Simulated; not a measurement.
# Where H_i (bond centre, by S) puts its levels in the gap of LaS2 (P2_1/c)

Aim: at which Fermi levels does H_i (bond centre, by S) in LaS2 (P2_1/c) change its charge? The model is a cell of 48 host atoms with 1 H put in.

Program: an electronic-structure code. Level of theory: place-levels on PBEsol runs: charge-transition levels and formation energies with image-charge correction and potential alignment at the atomic sites. Results are calculated unless marked as measured.

## Step 1: The starting structure

The cell holds 49 atoms: 16 La, 32 S and 1 H. Cell: a = 12.130 Å, b = 12.155 Å, c = 12.130 Å, α = 96.2°, β = 140.8°, γ = 96.7°. It derives from LaS2 (space group P2_1/c). Nearest the centre at fractional (0.250, 0.250, 0.000): H49 at 0.00 Å, S29 at 1.07 Å, S21 at 1.07 Å, La9 at 2.74 Å, La1 at 2.74 Å, S41 at 3.29 Å, S33 at 3.29 Å, S25 at 3.47 Å.

The host's dielectric constants go in as inputs: principal values (8.03, 9.13, 10.73) for the electrons alone, principal values (16.63, 20.71, 22.42) with the ions, computed on the host (DFPT, PBEsol).

The cell's shortest repeat is 8.1 Å.

## Step 2: The runs of each charge state

Levels follow from differences of total energies between charge states, each relaxed by itself.

Random displacements of about 0.05 Å break the site symmetry at the start, so that the relaxation can reach a distorted minimum if there is one. Forces are taken at the zone centre alone. The cell holds 1 electron more than the neutral one, with a uniform background that keeps it neutral on the whole.

One of the inputs; charge, spin and start change from state to state.

Contents of qm1.relax/input.yaml:

```yaml
crystal:
  lattice:
    - [-8.10155583, 4.07306162, 8.05640467]
    - [8.11194877, -4.07306162, 8.08463659]
    - [8.10155583, 4.07306162, -8.05640467]
  atoms:
    - { symbol: La, position: [0.32793804, 0.04663216, 0.00461725] }
    - { symbol: La, position: [0.32793804, 0.54663216, 0.50461725] }
    - { symbol: La, position: [0.82793804, 0.04663216, 0.50461725] }
[... 3 atom lines left out ...]
    - { symbol: La, position: [0.95798509, 0.20336784, 0.03130588] }
[... 1 atom line left out ...]
    - { symbol: La, position: [0.17206196, 0.45336784, 0.99538275] }
[... 1 atom line left out ...]
    - { symbol: La, position: [0.67206196, 0.45336784, 0.49538275] }
[... 3 atom lines left out ...]
    - { symbol: La, position: [0.54201491, 0.29663216, 0.96869412] }
[... 1 atom line left out ...]
    - { symbol: S, position: [0.22522805, 0.05436594, 0.17263564] }
[... 1 atom line left out ...]
    - { symbol: S, position: [0.72522805, 0.05436594, 0.67263564] }
[... 1 atom line left out ...]
    - { symbol: S, position: [0.1182697, 0.19563406, 0.92086211] }
[... 1 atom line left out ...]
    - { symbol: S, position: [0.6182697, 0.19563406, 0.42086211] }
[... 1 atom line left out ...]
    - { symbol: S, position: [0.27477195, 0.44563406, 0.82736436] }
[... 1 atom line left out ...]
    - { symbol: S, position: [0.77477195, 0.44563406, 0.32736436] }
[... 1 atom line left out ...]
    - { symbol: S, position: [0.3817303, 0.30436594, 0.07913789] }
[... 1 atom line left out ...]
    - { symbol: S, position: [0.8817303, 0.30436594, 0.57913789] }
[... 1 atom line left out ...]
    - { symbol: S, position: [0.31813334, 0.36945127, 0.31271023] }
[... 1 atom line left out ...]
    - { symbol: S, position: [0.81813334, 0.36945127, 0.81271023] }
[... 5 atom lines left out ...]
    - { symbol: S, position: [0.18186666, 0.13054873, 0.68728977] }
[... 1 atom line left out ...]
    - { symbol: S, position: [0.68186666, 0.13054873, 0.18728977] }
[... 4 atom lines left out ...]
    - { symbol: S, position: [0.55674104, 0.61945127, 0.30131793] }
    - { symbol: H, position: [0.25, 0.25, 0.0] }
  host:
    repeats: [1, 1, 1]
    atoms:
      - { symbol: La, position: [0.32793804, 0.04663216, 0.00461725] }
      - { symbol: La, position: [0.32793804, 0.54663216, 0.50461725] }
      # ... 46 more atoms of the perfect host
total_charge: -1
basis:
  ecutwfc: 420
  xc_grid: 2
hamiltonian:
  xc: pbesol
kpoints:
  mp_grid: { grid: [1, 1, 1] }
scf:
  occupations: { method: fixed }
  max_iter: 60
output:
  forces: true
  charged_corrections:
    epsilon: [[8.03, 0.0, 0.07], [0.0, 9.13, 0.0], [0.07, 0.0, 10.73]]
    static_epsilon: [[16.66, 0.0, -0.42], [0.0, 20.71, 0.0], [-0.42, 0.0, 22.39]]
    defect_position: [0.25, 0.25, 0.0]
relax:
  f_tol: 0.02
  max_steps: 80
  random_displacement: { amplitude: 0.05, seed: 7030 }
checkpoint:
  write: "../qm1.relax.run"
  compress: false
  write_wavefunctions: true
  write_every: 100000
```

The run is started by

```console
$ dft run input.yaml --threads 4 --pin off --max-ram 6594MiB --backend cpu --events-out ev --progress --plain --runs-dir out
```

The run of this state that the levels use, under PBEsol:

Contents of qm1.point/input.yaml:

```yaml
crystal:
  checkpoint: "../qm1.relax.run"
  host: checkpoint
total_charge: -1
basis:
  ecutwfc: 420
  xc_grid: 2
hamiltonian:
  xc: pbesol
kpoints:
  mp_grid: { grid: [1, 1, 1] }
scf:
  occupations: { method: fixed }
  max_iter: 60
output:
  forces: true
  eigenvalues: true
  charged_corrections:
    epsilon: [[8.03, 0.0, 0.07], [0.0, 9.13, 0.0], [0.07, 0.0, 10.73]]
    static_epsilon: [[16.66, 0.0, -0.42], [0.0, 20.71, 0.0], [-0.42, 0.0, 22.39]]
    defect_position: [0.25, 0.25, 0.0]
  eigenstates: { localisation: true }
  populations: true
  band_densities: [{ bands: [v1, v1] }, { bands: [c1, c1] }]
  write_density: true
  write_potential: true
  volumetric_format: npy
checkpoint:
  read: "../qm1.relax.run"
  write: "../qm1.point.run"
  compress: false
  write_wavefunctions: false
  write_every: 100000
```

Relaxations under PBEsol at the zone centre alone; times on 4 threads of Arm Neoverse V2, shared host:

```
charge  moment (μB)  occupations    outcome  steps  largest displacement against the far atoms (Å)     time
    −1            0        fixed  converged     21                                            1.28     97 s
     0            1        fixed  converged     22                                            1.28  3.5 min
    +1            0        fixed  converged     24                                            1.29     99 s
```

Single points under PBEsol at the zone centre alone; times on 4 threads of Arm Neoverse V2, shared host:

```
charge  moment (μB)  occupations    outcome   time
    −1            0        fixed  converged  6.7 s
     0            1        fixed  converged   18 s
    +1            0        fixed  converged  6.7 s
```

Distances (Å) from H49 to the nearest atoms after relaxation with PBEsol:

```csv
charge,moment (μB),1.,2.,3.,4.,5.,6.
−1,0,S 1.40,S 2.46,S 2.46,S 2.53,S 2.60,La 2.71
0,1,S 1.40,S 2.46,S 2.46,S 2.54,S 2.59,La 2.71
+1,0,S 1.40,S 2.46,S 2.46,S 2.54,S 2.59,La 2.70
```

## Step 3: Placing the levels, PBEsol

A charged cell interacts with its images and the background, and its potential has another zero than the host's. place-levels removes the first by a point-charge model, screened by the static dielectric constant since the ions have relaxed around the charge, and the second by comparing potentials at atoms far from the defect.

The host is a run of the defect-free crystal in the same cutoffs, grids and k-points, so that basis and sampling errors cancel in part in the differences. Chemical potentials are energies per atom of H (H2 molecule), run with the same functional and cutoff.

Contents of levels.point.yaml:

```yaml
host:
  run: host.point.run
states: [qm1.point.run, q0_M1.point.run, qp1.point.run]
geometry_from:
  qm1.point.run: qm1.relax.run
  q0_M1.point.run: q0_M1.relax.run
  qp1.point.run: qp1.relax.run
  host.point.run: host.relax.run
chemical_potentials:
  H:
    energy: -15.609288
    dataset: "<sha256 of the dataset>"
```

The run is started by

```console
$ dft place-levels levels.point.yaml -- --threads 4 --pin off --max-ram 6594MiB
```

Numbers of over 12 decimals in the logs are rounded to 6 here.

The program printed:

```text
[... repeated set-up lines and file paths are left out, and long positions are rounded to six places ...]
(+1/0) 0.376 eV above the valence edge, 0.047 eV under the conduction edge
(0/-1) 0.471 eV above the valence edge (+0.532 eV without the band-filling correction), in the conduction band
formation energy of charge +1: +0.074 eV with the Fermi level at the valence edge
formation energy of charge 0: +0.450 eV with the Fermi level at the valence edge
formation energy of charge -1: +0.920 eV with the Fermi level at the valence edge
  edges by pbesol, gap 0.423 eV; the host is sampled to repeats of 8.15 Å
  the defect's cells are sampled to repeats of 8.15 Å, like sampling
  charge +1: -127014.4033 eV with its correction of -0.012 eV, at epsilon [[16.66, 0, -0.42], [0, 20.71, 0], [-0.42, 0, 22.39]], aligned at sites: -0.1082 eV, mean over 34 atomic sites at or beyond 4.07 Å from the defect at [0.2500, 0.2500, 0.0000], with [...]
  charge 0: +0.000 eV for its dipole among its images, +1.257 omitted
  charge -1: -126994.2946 eV with its correction of +0.161 eV, at epsilon [[16.66, 0, -0.42], [0, 20.71, 0], [-0.42, 0, 22.39]], aligned at sites: -0.0643 eV, mean over 34 atomic sites at or beyond 4.07 Å from the defect at [0.2500, 0.2500, 0.0000], with [...]
  of the host: its band edges are its mesh's, and a band can turn off it. A run with kpoints.band_path: { path: [VBM, CBM], npoints: 1 } finds the zone's; [...]
  of states[2] (qp1.point.run): how wide its charge is, is not read beside other atoms or cores, and a band state would take no correction. [...]
  of states[1] (q0_M1.point.run): its only k-point is the zone centre, where a defect's energies can be off by tenths of an eV or more: see "From the zone centre to a mesh" in the quickstart; [...]
  of states[0] (qm1.point.run): how wide its charge is, is not read beside other atoms or cores, and a band state would take no correction. [...]
```

It took 0.28 s on 4 threads of Arm Neoverse V2, shared host.

Under PBEsol the gap is 0.42 eV, (+1/0) 0.38, (0/−1) 0.47 (outside the gap) (with band filling) eV.

Levels between the charges placed, in eV above the valence top:

|  | gap (eV) | (+1/0) | (0/−1) |
| --- | --- | --- | --- |
| PBEsol | 0.42 | 0.38 | 0.47 |

Corrections by state:

```
charge  moment (μB)  image terms and alignment (eV)  band filling (eV)                                  ε used  over the lowest of its charge, as the program ranks them, band filling apart (eV)
    +1          0.0                          -0.012                  -  principal values (16.63, 20.71, 22.42)                                                                              0.000
     0          1.0                           0.000                  -                                       -                                                                              0.000
    −1          0.0                           0.161             -0.061  principal values (16.63, 20.71, 22.42)                                                                              0.000
```

From the program's caveats on the states, each cut to its opening words:

- charge +1, −1: how wide its charge is, is not read beside other atoms or cores, and a band state would take no correction
- charge +1, 0 (1 μB), −1: its only k-point is the zone centre, where a defect's energies can be off by tenths of an eV or more
- charge +1: the far atoms show a dipole or second moment of the defect's charge, for which the correction takes or leaves out 1.2 eV: further moments aren't read, and the [...]
- charge +1: its displacements don't fall off away from the defect: farther atoms stand 0.061 Å off the host's places
- charge 0 (1 μB): its alignment with the host at atomic sites is doubtful: the mean over the far sites moves by -0.0697 eV from their farther parts to their nearer, more than [...]
- charge 0 (1 μB): the far atoms show a dipole or second moment of the defect's charge, for which the correction takes or leaves out 1.257 eV: further moments aren't read, and [...]
- charge 0 (1 μB): its displacements don't fall off away from the defect: farther atoms stand 0.062 Å off the host's places
- charge 0 (1 μB): flagged: stability check not made
- charge −1: a band-filling correction moves a carrier to the host's band edge, which changes its energy by -0.061 eV
- charge −1: its alignment with the host at atomic sites is doubtful: the mean over the far sites moves by -0.1004 eV from their farther parts to their nearer, more than [...]
- charge −1: the far atoms show a dipole or second moment of the defect's charge, for which the correction takes or leaves out 1.297 eV: further moments aren't read, and [...]
- charge −1: its displacements don't fall off away from the defect: farther atoms stand 0.068 Å off the host's places

The host's formation energy from the elements is -1.946 eV per atom; it sets how far the chemical potentials can move.

Limit set by the element alone; other compounds of these elements are not counted. Chemical potentials from the elements' reference states: La 0.00 eV, S -2.92 eV, H 0.00 eV. Formation energies (La-rich), with the Fermi level at the valence top and at the conduction bottom (gap 0.42 eV):

```
charge  at valence top (eV)  at conduction bottom (eV)  correction included (eV)
    +1                 0.07                       0.50                     -0.01
     0                 0.45                       0.45                      0.00
    −1                 0.92                       0.50                      0.10
```

```csv
Fermi level (eV),lowest formation energy (eV)
0.00,0.07
0.04,0.11
0.08,0.15
0.12,0.19
0.15,0.23
0.19,0.27
0.23,0.30
0.27,0.34
0.31,0.38
0.35,0.42
0.38,0.45
0.42,0.45
```

Limit set by the element alone; other compounds of these elements are not counted. Chemical potentials from the elements' reference states: S 0.00 eV, La -5.84 eV, H 0.00 eV. Formation energies (S-rich), with the Fermi level at the valence top and at the conduction bottom (gap 0.42 eV):

| charge | at valence top (eV) | at conduction bottom (eV) | correction included (eV) |
| --- | --- | --- | --- |
| +1 | 0.07 | 0.50 | -0.01 |
| 0 | 0.45 | 0.45 | 0.00 |
| −1 | 0.92 | 0.50 | 0.10 |

```json
{"Fermi level (eV)": "0.00", "lowest formation energy (eV)": "0.07"}
{"Fermi level (eV)": "0.04", "lowest formation energy (eV)": "0.11"}
{"Fermi level (eV)": "0.08", "lowest formation energy (eV)": "0.15"}
{"Fermi level (eV)": "0.12", "lowest formation energy (eV)": "0.19"}
{"Fermi level (eV)": "0.15", "lowest formation energy (eV)": "0.23"}
{"Fermi level (eV)": "0.19", "lowest formation energy (eV)": "0.27"}
{"Fermi level (eV)": "0.23", "lowest formation energy (eV)": "0.30"}
{"Fermi level (eV)": "0.27", "lowest formation energy (eV)": "0.34"}
{"Fermi level (eV)": "0.31", "lowest formation energy (eV)": "0.38"}
{"Fermi level (eV)": "0.35", "lowest formation energy (eV)": "0.42"}
{"Fermi level (eV)": "0.38", "lowest formation energy (eV)": "0.45"}
{"Fermi level (eV)": "0.42", "lowest formation energy (eV)": "0.45"}
```

## Step 4: place-levels, LDA

LDA on the same structure is run to see how far the result rests on the functional, though not on the errors that semilocal functionals share.

Contents of qm1.lda/input.yaml:

```yaml
crystal:
  checkpoint: "../qm1.relax.run"
  host: checkpoint
total_charge: -1
basis:
  ecutwfc: 420
  xc_grid: 2
hamiltonian:
  xc: lda
kpoints:
  mp_grid: { grid: [1, 1, 1] }
scf:
  occupations: { method: fermi_dirac, width: 0.01 }
  max_iter: 60
output:
  forces: true
  eigenvalues: true
  charged_corrections:
    epsilon: [[8.03, 0.0, 0.07], [0.0, 9.13, 0.0], [0.07, 0.0, 10.73]]
    static_epsilon: [[16.66, 0.0, -0.42], [0.0, 20.71, 0.0], [-0.42, 0.0, 22.39]]
    defect_position: [0.25, 0.25, 0.0]
checkpoint:
  write: "../qm1.lda.run"
  compress: false
  write_wavefunctions: false
  write_every: 100000
```

Elapsed: 8.5 s, on 4 threads; peak memory 1.2 GiB; 31 s of CPU time.

Contents of levels.lda.yaml:

```yaml
host:
  run: host.lda.run
states: [qm1.lda.run, q0_M1.lda.run, qp1.lda.run]
geometry_from:
  qm1.lda.run: qm1.relax.run
  q0_M1.lda.run: q0_M1.relax.run
  qp1.lda.run: qp1.relax.run
  host.lda.run: host.relax.run
chemical_potentials:
  H:
    energy: -15.478237
    dataset: "<sha256 of the dataset>"
```

The run is started by

```console
$ dft place-levels levels.lda.yaml -- --threads 4 --pin off --max-ram 6594MiB
```

The program printed:

```text
(+1/0) 0.370 eV above the valence edge, 0.029 eV under the conduction edge
[...]
formation energy of charge +1: -0.081 eV with the Fermi level at the valence edge
formation energy of charge 0: +0.290 eV with the Fermi level at the valence edge
formation energy of charge -1: +0.723 eV with the Fermi level at the valence edge
  edges by lda, gap 0.399 eV; the host is sampled to repeats of 8.15 Å
[... the lines on each state left out ...]
```

Wall time 0.27 s (4 threads).

Under LDA the gap is 0.40 eV, (+1/0) 0.37, (0/−1) 0.43 (outside the gap) (with band filling) eV; the stage before (PBEsol) gave a gap of 0.42 eV and levels within 0.04 eV of these.

## Step 5: The ladder

Levels between neighbouring charges, in eV above each run's own valence top:

```csv
,gap (eV),(+1/0),(0/−1),CPU time a state at this stage (restarts are quicker than cold starts)
"PBEsol, zone centre alone",0.42,0.38,0.47,38 s
"LDA on PBEsol structures, zone centre alone",0.40,0.37,0.43,60 s
```

## Step 6: Summary of results

| Item | Value |
| --- | --- |
| gap of the host | 0.42 eV (PBEsol) |
| level (plus 1/0) | 0.38 eV above the valence top |
| level (0/minus 1) | 0.47 eV above the valence top, past the conduction bottom (0.53 eV above the valence top without the band-filling term) |
| lowest of the charges placed, just above the valence top (0.02 eV) | +1 |
| lowest of the charges placed, just below the conduction bottom (0.02 eV) | 0 |
| lowest formation energy at mid-gap of the charges run, La-rich | 0.29 eV |
| lowest formation energy at mid-gap of the charges run, S-rich | 0.29 eV |

In words: Of the charges placed (−1, 0 and +1), the lowest changes at 0.38 eV (+1/0) above the valence top, in a gap of 0.42 eV. (+1/0) lies 0.05 eV from a band edge, less than the doubt on such levels. Charges above +1 were not placed, so these runs say nothing of levels that involve them. States placed: +1 at 0 μB; 0 at 1 μB; −1 at 0 μB. Other spin states or structures, where not listed, weren't placed. The program finds carriers beyond a band edge of the host and adds a band-filling term at charge −1 (-0.06 eV); steps to such a charge show no bound level, and a defect level inside a band would be read the same way. At charge −1, 0 and +1 the atom put in ends up to 1.3 Å from its starting place, so the name tells the start alone and the levels can join different sites. H is taken at its element; compounds, which aren't counted here, bound the chemical potentials and would shift these formation energies. The host's edges are those of its k-mesh, which holds the zone centre of the supercell; an edge off that mesh would narrow the gap. Charge +1 ran without spin polarisation alone, with filled and empty levels under 1 eV apart; a triplet, if lower, would move its levels. The program doubts the alignment of potentials for at least one state, a sign that the cell is small. Limits: sampling at the zone centre alone can move energies of charged and open-shell states by tenths of an eV or more in cells of this size; the images are only 8.1 Å apart; PBEsol makes the gap too small and tends to spread out bound carriers; spin–orbit coupling, which can matter with heavy atoms, is left out.

[Logs are printed without paths, hosts, clocks, repeated set-up lines and the standing remarks that a program may print on its own settings, such as how far it seeks lower states.]

[Hosts, paths, dates, database ids (printed as entryN), source tags and the programs' standing remarks are cut or masked in the printed files.]

[Where a table of states has a column of steps, it counts the stored structures, which are thinned; the runs took as many ionic steps or more.]

[A defect's name tells the site on which it was built; relaxed atoms can leave that site.]

[For some hosts the program warned that the k-mesh of the response run may be too coarse for force constants and the static dielectric constant; such warnings are not shown here.]
